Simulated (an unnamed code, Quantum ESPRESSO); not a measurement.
# Angle-resolved view of monolayer H-MoS2, part 4 of 6

How far below the vacuum do the levels of monolayer H-MoS2 lie, and where along the normal do they sit?

What experiments report for this system:
- Band energy, valence band maximum at K against Fermi level (zero bias): -1.84 eV (scanning tunnelling spectroscopy; monolayer grown on HOPG; 77 K; relative to Fermi level of graphite substrate; depends on doping and interface, not intrinsic to the monolayer). “Determination of band alignment in the single layer MoS2/WSe2 heterojunction”, 2014, arxiv:1406.5137.
- Work function, Fermi level below vacuum level: 5.2 eV (UPS; CVD monolayer; CVD sample; Fermi level depends on unintentional doping). “Oxidation kinetics and non-Marcusian charge transfer in dimensionally confined semiconductors”, 2023, pmc:10333350.
- Work function, monolayer MoS2: 4.45 eV (ultraviolet photoelectron spectroscopy; CVD-grown monolayer film; CVD-grown film on a substrate; unintentional doping may shift the work function). “Fabrication of Large-Area Molybdenum Disulfide Device Arrays Using Graphene/Ti Contacts”, 2021, pmc:8348625.

The unnamed code and Quantum ESPRESSO 7.5; DFT, LDA, plane-wave PAW, default files, scalar-relativistic (the session's first sound run).

So far, gap on the k-mesh (eV): step 2 (the crystal that the slab is cut from) 1.58.

## 6. The same cell in Quantum ESPRESSO

This step: DFT, LDA, plane waves, ultrasoft GBRV pseudopotentials, scalar-relativistic (Quantum ESPRESSO 7.5).

The main run's cell is run in Quantum ESPRESSO, with other potentials, to see which digits hang on the program.

scf.in

```
&control
  calculation = 'scf'
  prefix = 'pes'
  outdir = './tmp'
  pseudo_dir = './pp'
  tprnfor = .true.
/
&system
  ibrav = 0
  nat = 3
  ntyp = 2
  ecutwfc = 40.0
  ecutrho = 200.0
  occupations = 'smearing'
  nbnd = 21
  smearing = 'fd'
  degauss = 0.00147
/
&electrons
  conv_thr = 1.8e-08
  mixing_beta = 0.3
  electron_maxstep = 120
  mixing_mode = 'local-TF'
/
ATOMIC_SPECIES
S 32.0600 s_lda_v1.4.uspp.F.UPF
Mo 95.9500 mo_lda_v1.uspp.F.UPF
CELL_PARAMETERS angstrom
 3.184126082 0.000000000 0.000000000
 -1.592063041 2.757534076 0.000000000
 0.000000000 0.000000000 18.102650013
ATOMIC_POSITIONS crystal
S 0.333333333 0.666666667 0.584272916
Mo -0.000000000 -0.000000000 0.500000000
S 0.333333333 0.666666667 0.415727084
K_POINTS automatic
12 12 1 0 0 0
```

Command:

```console
OMP_NUM_THREADS=1 mpirun -n 4 pw.x -nk 4 -in scf.in > scf.out
```

What it wrote:

```text
Program PWSCF v.7.5 starts

     This program is part of the open-source Quantum ESPRESSO suite
     for quantum simulation of materials; please cite
         "P. Giannozzi et al., J. Phys.:Condens. Matter 21 395502 (2009);
         "P. Giannozzi et al., J. Phys.:Condens. Matter 29 465901 (2017);
         "P. Giannozzi et al., J. Chem. Phys. 152 154105 (2020);
          URL
     in publications or presentations arising from this work. More details at

     Parallel version (MPI & OpenMP), running on       4 processor cores
     Number of MPI processes:                 4
     Threads/MPI process:                     1

     MPI processes distributed on     1 nodes
     58493 MiB available memory on the printing compute node when the environment starts

     Current dimensions of program PWSCF are:
     Max number of different atomic species (ntypx) = 10
     Max number of k-points (npk) =  40000
     Max angular momentum in pseudopotentials (lmaxx) =  4
     Message from routine setup:
     using ibrav=0 with symmetry is DISCOURAGED, use correct ibrav instead

     K-points division:     npool     =       4
     Subspace diagonalization in iterative solution of the eigenvalue problem:
     a serial algorithm will be used

     G-vector sticks info
     --------------------
     sticks:   dense  smooth     PW     G-vecs:    dense   smooth      PW
     Sum         499     397    121                51339    36509    6305

     Using Slab Decomposition

     bravais-lattice index     =            0
     lattice parameter (alat)  =       6.0171  a.u.
     unit-cell volume          =    1072.6299 (a.u.)^3
     number of atoms/cell      =            3
     number of atomic types    =            2
     number of electrons       =        26.00
     number of Kohn-Sham states=           21
     kinetic-energy cutoff     =      40.0000  Ry
     charge density cutoff     =     200.0000  Ry
     scf convergence threshold =      1.8E-08
     mixing beta               =       0.3000
     number of iterations used =            8  local-TF  mixing
     Exchange-correlation= SLA  PZ   NOGX NOGC
                           (   1   1   0   0   0   0   0)

     celldm(1)=   6.017126  celldm(2)=   0.000000  celldm(3)=   0.000000
     celldm(4)=   0.000000  celldm(5)=   0.000000  celldm(6)=   0.000000

     crystal axes: (cart. coord. in units of alat)
               a(1) = (   1.000000   0.000000   0.000000 )
               a(2) = (  -0.500000   0.866025   0.000000 )
               a(3) = (   0.000000   0.000000   5.685281 )

     reciprocal axes: (cart. coord. in units 2 pi/alat)
               b(1) = (  1.000000  0.577350 -0.000000 )
               b(2) = (  0.000000  1.154701  0.000000 )
               b(3) = (  0.000000 -0.000000  0.175893 )

     PseudoPot. # 1 for S  read from file:
     ./pp/s_lda_v1.4.uspp.F.UPF
     Pseudo is Ultrasoft + core correction, Zval =  6.0
     Generated by new atomic code, or converted to UPF format
     Using radial grid of  907 points,  6 beta functions with:
                l(1) =   0
                l(2) =   0
                l(3) =   1
                l(4) =   1
                l(5) =   2
                l(6) =   2
     Q(r) pseudized with  8 coefficients,  rinner =    1.300   1.300   1.300
                                                       1.300   1.300

     PseudoPot. # 2 for Mo read from file:
     ./pp/mo_lda_v1.uspp.F.UPF
     Pseudo is Ultrasoft + core correction, Zval = 14.0
     Generated by new atomic code, or converted to UPF format
     Using radial grid of  889 points,  6 beta functions with:
                l(1) =   0
                l(2) =   0
                l(3) =   1
                l(4) =   1
                l(5) =   2
                l(6) =   2
     Q(r) pseudized with  6 coefficients,  rinner =    1.000   1.000   1.000
                                                       1.000   1.000

     atomic species   valence    mass     pseudopotential
     S                 6.00    32.06000     S ( 1.00)
     Mo               14.00    95.95000     Mo( 1.00)

     12 Sym. Ops. (no inversion) found

   Cartesian axes

     site n.     atom                  positions (alat units)
         1        S      tau(   1) = (  -0.0000000   0.5773503   3.3217554  )
         2        Mo     tau(   2) = (   0.0000000   0.0000000   2.8426403  )
         3        S      tau(   3) = (  -0.0000000   0.5773503   2.3635251  )

     number of k points=    19  Fermi-Dirac smearing, width (Ry)=  0.0015
                       cart. coord. in units 2pi/alat
        k(    1) = (   0.0000000   0.0000000   0.0000000), wk =   0.0138889
        k(    2) = (   0.0000000   0.0962250   0.0000000), wk =   0.0833333
        k(    3) = (   0.0000000   0.1924501   0.0000000), wk =   0.0833333
        k(    4) = (   0.0000000   0.2886751   0.0000000), wk =   0.0833333
        k(    5) = (   0.0000000   0.3849002   0.0000000), wk =   0.0833333
        k(    6) = (   0.0000000   0.4811252   0.0000000), wk =   0.0833333
        k(    7) = (   0.0000000  -0.5773503   0.0000000), wk =   0.0416667
        k(    8) = (   0.0833333   0.1443376   0.0000000), wk =   0.0833333
        k(    9) = (   0.0833333   0.2405626   0.0000000), wk =   0.1666667
        k(   10) = (   0.0833333   0.3367877   0.0000000), wk =   0.1666667
        k(   11) = (   0.0833333   0.4330127   0.0000000), wk =   0.1666667
        k(   12) = (   0.0833333   0.5292377   0.0000000), wk =   0.1666667
        k(   13) = (   0.1666667   0.2886751   0.0000000), wk =   0.0833333
        k(   14) = (   0.1666667   0.3849002   0.0000000), wk =   0.1666667
        k(   15) = (   0.1666667   0.4811252   0.0000000), wk =   0.1666667
        k(   16) = (   0.1666667   0.5773503   0.0000000), wk =   0.0833333
        k(   17) = (   0.2500000   0.4330127   0.0000000), wk =   0.0833333
        k(   18) = (   0.2500000   0.5292377   0.0000000), wk =   0.1666667
        k(   19) = (   0.3333333   0.5773503   0.0000000), wk =   0.0277778

     Dense  grid:    51339 G-vectors     FFT dimensions: (  27,  27, 160)

     Smooth grid:    36509 G-vectors     FFT dimensions: (  25,  25, 144)

     Initial potential from superposition of free atoms

     starting charge      25.9991, renormalised to      26.0000

     negative rho (up, down):  2.637E-03 0.000E+00
     Starting wfcs are   21 randomized atomic wfcs

     Self-consistent Calculation

[...]
Davidson diagonalization with overlap
     ethr =  2.71E-06,  avg # of iterations =  6.8

     negative rho (up, down):  2.288E-03 0.000E+00

     total energy              =    -187.88601471 Ry
     estimated scf accuracy    <       0.00018362 Ry

     iteration #  9     ecut=    40.00 Ry     beta= 0.30
     Davidson diagonalization with overlap
     ethr =  7.06E-07,  avg # of iterations =  2.8

     negative rho (up, down):  3.444E-03 0.000E+00

     total energy              =    -187.88608091 Ry
     estimated scf accuracy    <       0.00008173 Ry

     iteration # 10     ecut=    40.00 Ry     beta= 0.30
     Davidson diagonalization with overlap
     ethr =  3.14E-07,  avg # of iterations =  5.2

     negative rho (up, down):  3.060E-03 0.000E+00

     total energy              =    -187.88609092 Ry
     estimated scf accuracy    <       0.00000448 Ry

     iteration # 11     ecut=    40.00 Ry     beta= 0.30
     Davidson diagonalization with overlap
     ethr =  1.72E-08,  avg # of iterations =  2.4

     negative rho (up, down):  2.777E-03 0.000E+00

     total energy              =    -187.88609136 Ry
     estimated scf accuracy    <       0.00000343 Ry

     iteration # 12     ecut=    40.00 Ry     beta= 0.30
     Davidson diagonalization with overlap
     ethr =  1.32E-08,  avg # of iterations =  2.0

     negative rho (up, down):  2.775E-03 0.000E+00

     total energy              =    -187.88609204 Ry
     estimated scf accuracy    <       0.00000006 Ry

     iteration # 13     ecut=    40.00 Ry     beta= 0.30
     Davidson diagonalization with overlap
     ethr =  2.36E-10,  avg # of iterations =  5.9

     negative rho (up, down):  2.774E-03 0.000E+00

     total energy              =    -187.88609216 Ry
     estimated scf accuracy    <       0.00000002 Ry

     iteration # 14     ecut=    40.00 Ry     beta= 0.30
     Davidson diagonalization with overlap
     ethr =  9.43E-11,  avg # of iterations =  2.0

     negative rho (up, down):  2.769E-03 0.000E+00

     End of self-consistent calculation

          k = 0.0000 0.0000 0.0000 (  4521 PWs)   bands (ev):

   -61.4292 -35.6376 -35.4303 -35.4303 -14.8580 -13.4016  -6.4227  -3.5384
    -3.5384  -2.3791  -2.3701  -2.3701  -0.5886   2.0572   2.0572   2.4171
     2.4171   4.6207   5.0136   5.2395   5.8135

          k = 0.0000 0.0962 0.0000 (  4527 PWs)   bands (ev):

   -61.4267 -35.6324 -35.4568 -35.4363 -14.7535 -13.3631  -6.3081  -3.7591
    -3.4281  -3.0172  -2.5331  -1.8726  -0.6503   1.9178   2.1315   2.2475
     2.2931   4.7933   5.1476   5.6092   6.0587

          k = 0.0000 0.1925 0.0000 (  4545 PWs)   bands (ev):

   -61.4197 -35.6181 -35.5285 -35.4526 -14.4572 -13.2540  -6.0254  -4.2525
    -3.6874  -3.1186  -2.9176  -1.7188  -0.9186   1.6929   1.8591   2.0023
     2.6894   5.2094   5.5369   6.1428   7.0267

          k = 0.0000 0.2887 0.0000 (  4554 PWs)   bands (ev):

   -61.4101 -35.6251 -35.5986 -35.4748 -14.0203 -13.0943  -5.8516  -4.6224
    -4.3439  -3.3490  -2.6781  -1.9259  -1.4017   1.5584   1.7018   2.1988
     3.1557   5.8212   6.1390   6.6832   7.8139

          k = 0.0000 0.3849 0.0000 (  4574 PWs)   bands (ev):

   -61.4005 -35.7203 -35.5790 -35.4969 -13.5331 -12.9199  -6.1010  -4.9336
    -4.6560  -3.7122  -2.2239  -2.2099  -1.6920   1.5136   1.6956   2.7093
     3.5026   6.4501   6.7753   7.1087   7.4496

          k = 0.0000 0.4811 0.0000 (  4596 PWs)   bands (ev):

   -61.3934 -35.7891 -35.5647 -35.5130 -13.1308 -12.7806  -6.4373  -5.3573
    -4.7564  -3.9480  -2.3944  -1.8943  -1.5216   1.4677   1.9117   3.0769
     3.6955   5.8393   7.0151   7.2686   8.0654

          k = 0.0000-0.5774 0.0000 (  4568 PWs)   bands (ev):

   -61.3908 -35.8141 -35.5594 -35.5188 -12.9704 -12.7267  -6.5773  -5.5129
    -4.8425  -4.0292  -2.4539  -1.7779  -1.3413   1.4774   2.0266   3.1910
     3.7549   5.3397   7.1126   7.5581   8.2547

          k = 0.0833 0.1443 0.0000 (  4552 PWs)   bands (ev):

   -61.4219 -35.6226 -35.5045 -35.4488 -14.5530 -13.2892  -6.1053  -4.1104
    -3.4633  -3.2251  -2.9039  -1.6418  -0.8165   1.7682   1.7928   2.0710
     2.6068   5.0808   5.4100   6.0233   6.7268

          k = 0.0833 0.2406 0.0000 (  4567 PWs)   bands (ev):

[...]
3.1134   5.6009   5.9127   6.5301   7.8529

          k = 0.0833 0.3368 0.0000 (  4560 PWs)   bands (ev):

[...]
3.5154   6.2881   6.5830   7.1356   7.8046

          k = 0.0833 0.4330 0.0000 (  4591 PWs)   bands (ev):

[...]
3.6733   6.4345   7.1667   7.2403   7.9820

          k = 0.0833 0.5292 0.0000 (  4608 PWs)   bands (ev):

[...]
3.5705   5.6092   7.5231   7.7509   8.2955

          k = 0.1667 0.2887 0.0000 (  4580 PWs)   bands (ev):

[...]
3.5818   6.2184   6.5054   7.1149   8.3034

          k = 0.1667 0.3849 0.0000 (  4579 PWs)   bands (ev):

[...]
3.8248   6.8411   7.2182   7.5398   7.9327

          k = 0.1667 0.4811 0.0000 (  4600 PWs)   bands (ev):

[...]
3.8158   6.2520   7.8851   7.9080   8.7192

          k = 0.1667 0.5774 0.0000 (  4606 PWs)   bands (ev):

   -61.3886 -35.7830 -35.5789 -35.5549 -12.8493 -12.6547  -6.1784  -5.8880
    -4.7272  -3.8810  -3.1047  -2.4716  -1.1029   1.3522   2.3445   2.8987
     3.7416   5.7804   8.3851   8.4179   8.6383

          k = 0.2500 0.4330 0.0000 (  4612 PWs)   bands (ev):

   -61.3908 -35.7439 -35.5917 -35.5595 -12.9955 -12.7004  -5.9436  -5.7553
    -4.3410  -3.9418  -3.6929  -2.2279  -1.3167   1.4662   2.0917   2.4554
     3.9890   6.7772   7.6221   7.9127   8.4954

          k = 0.2500 0.5292 0.0000 (  4630 PWs)   bands (ev):

   -61.3873 -35.7489 -35.6297 -35.5523 -12.7794 -12.6105  -6.1007  -5.7822
    -4.5919  -3.9619  -3.7341  -2.5543  -0.9976   1.1037   2.5471   2.6305
     4.0822   6.2631   7.4412   8.4794   9.2050

          k = 0.3333 0.5774 0.0000 (  4602 PWs)   bands (ev):

   -61.3860 -35.7216 -35.6732 -35.5496 -12.7014 -12.5720  -6.2549  -5.3654
    -4.8698  -4.2950  -3.5636  -2.7386  -0.7925   0.8195   2.4624   2.9268
     4.2315   6.4219   6.8747   8.7425   9.7323

     the Fermi energy is    -0.1311 ev

!    total energy              =    -187.88609216 Ry
     estimated scf accuracy    <          3.2E-09 Ry
     smearing contrib. (-TS)   =      -0.00000000 Ry
     internal energy E=F+TS    =    -187.88609216 Ry

     The total energy is F=E-TS. E is the sum of the following terms:
     one-electron contribution =    -970.92642838 Ry
     hartree contribution      =     486.12213797 Ry
     xc contribution           =     -36.10837552 Ry
     ewald contribution        =     333.02657377 Ry

     convergence has been achieved in  14 iterations

     negative rho (up, down):  2.769E-03 0.000E+00

     Forces acting on atoms (cartesian axes, Ry/au):

     atom    1 type  1   force =     0.00000000    0.00000000    0.00417650
     atom    2 type  2   force =     0.00000000    0.00000000    0.00000000
     atom    3 type  1   force =     0.00000000    0.00000000   -0.00417650

     Total force =     0.005906     Total SCF correction =     0.000017

     XML data file, charge density, pseudopotentials, collected wavefunctions

     Called by init_run:

     Called by electrons:

     Called by c_bands:

     Called by *egterg:

     Called by h_psi:

     General routines

     Parallel routines

=------------------------------------------------------------------------------=
   JOB DONE.
=------------------------------------------------------------------------------=
```

Hardware: 4 MPI ranks of Arm Neoverse V1, shared host.

This step gave:

```yaml
free_energy: -2556.3205 eV
fermi_energy: -0.1311 eV
gap_on_the_k_mesh: 1.408 eV
```

## 7. Quantum ESPRESSO: planar potential

pp.x writes the bare plus Hartree potential and average.x takes its planar mean, whose flat part in the vacuum is the vacuum level.

pp.in

```
&inputpp
  prefix = 'pes'
  outdir = './tmp'
  filplot = 'v.dat'
  plot_num = 11
/
```

average.in

```
1
v.dat
1.0
400
3
3.779
```

Command:

```console
OMP_NUM_THREADS=1 pp.x -in pp.in > pp.out
OMP_NUM_THREADS=1 average.x < average.in > average.out
```

What it wrote:

```text
[banner, memory and clock lines left out]
Program POST-PROC v.7.5 starts

          URL

     ./tmp/pes.save/

     IMPORTANT: XC functional enforced from input :
     Exchange-correlation= PZ
                           (   1   1   0   0   0   0   0)
     Any further DFT definition will be discarded
     Please, verify this is what you really want

     G-vector sticks info

     negative rho (up, down):  2.769E-03 0.000E+00

     Calling punch_plot, plot_num =  11
     Writing data to file  v.dat
     Message from routine chdens:
     namelist plot not found or invalid, exiting
```

Hardware: 1 MPI rank.

Numbers from this step:

| Item | Value |
| --- | --- |
| ionisation potential, upper face | 6.083 eV |
| upper vacuum level less the lowest empty level (Kohn–Sham affinity) | 4.675 eV |
| ionisation potential, lower face | 6.083 eV |

From the valence-band maximum. Planar mean, electrostatic potential against z:

```csv
z (Å),"planar mean, electrostatic potential (eV)"
0.0,6.08
0.5,6.08
1.0,6.08
1.5,6.08
2.0,6.08
2.5,6.08
3.0,6.08
3.5,6.08
4.0,6.08
4.5,6.08
5.0,6.06
5.5,5.99
6.0,5.66
6.5,4.02
7.0,-3.38
7.5,-13.4
8.0,-7.93
8.5,-11.7
9.0,-26.6
9.5,-15.3
10.0,-6.59
10.5,-13.5
11.0,-6.11
11.5,3.24
12.0,5.49
12.5,5.96
13.0,6.06
13.5,6.08
14.0,6.08
14.5,6.08
15.0,6.08
15.5,6.08
16.0,6.08
16.5,6.08
17.0,6.08
17.5,6.08
18.0,6.08
```

(Continued in part 5 of 6.)

[Logs are printed without paths, hosts, clocks, repeated set-up lines and the standing remarks that a program may print on its own settings, such as how far it seeks lower states.]

[Hosts, paths, dates, database ids (printed as entryN), source tags and the programs' standing remarks are cut or masked in the printed files.]

[Maps of the electrostatic potential energy from the unnamed code leave out the sawtooth potential of an applied field or a dipole correction, so their vacuum need not be flat; work functions include it.]
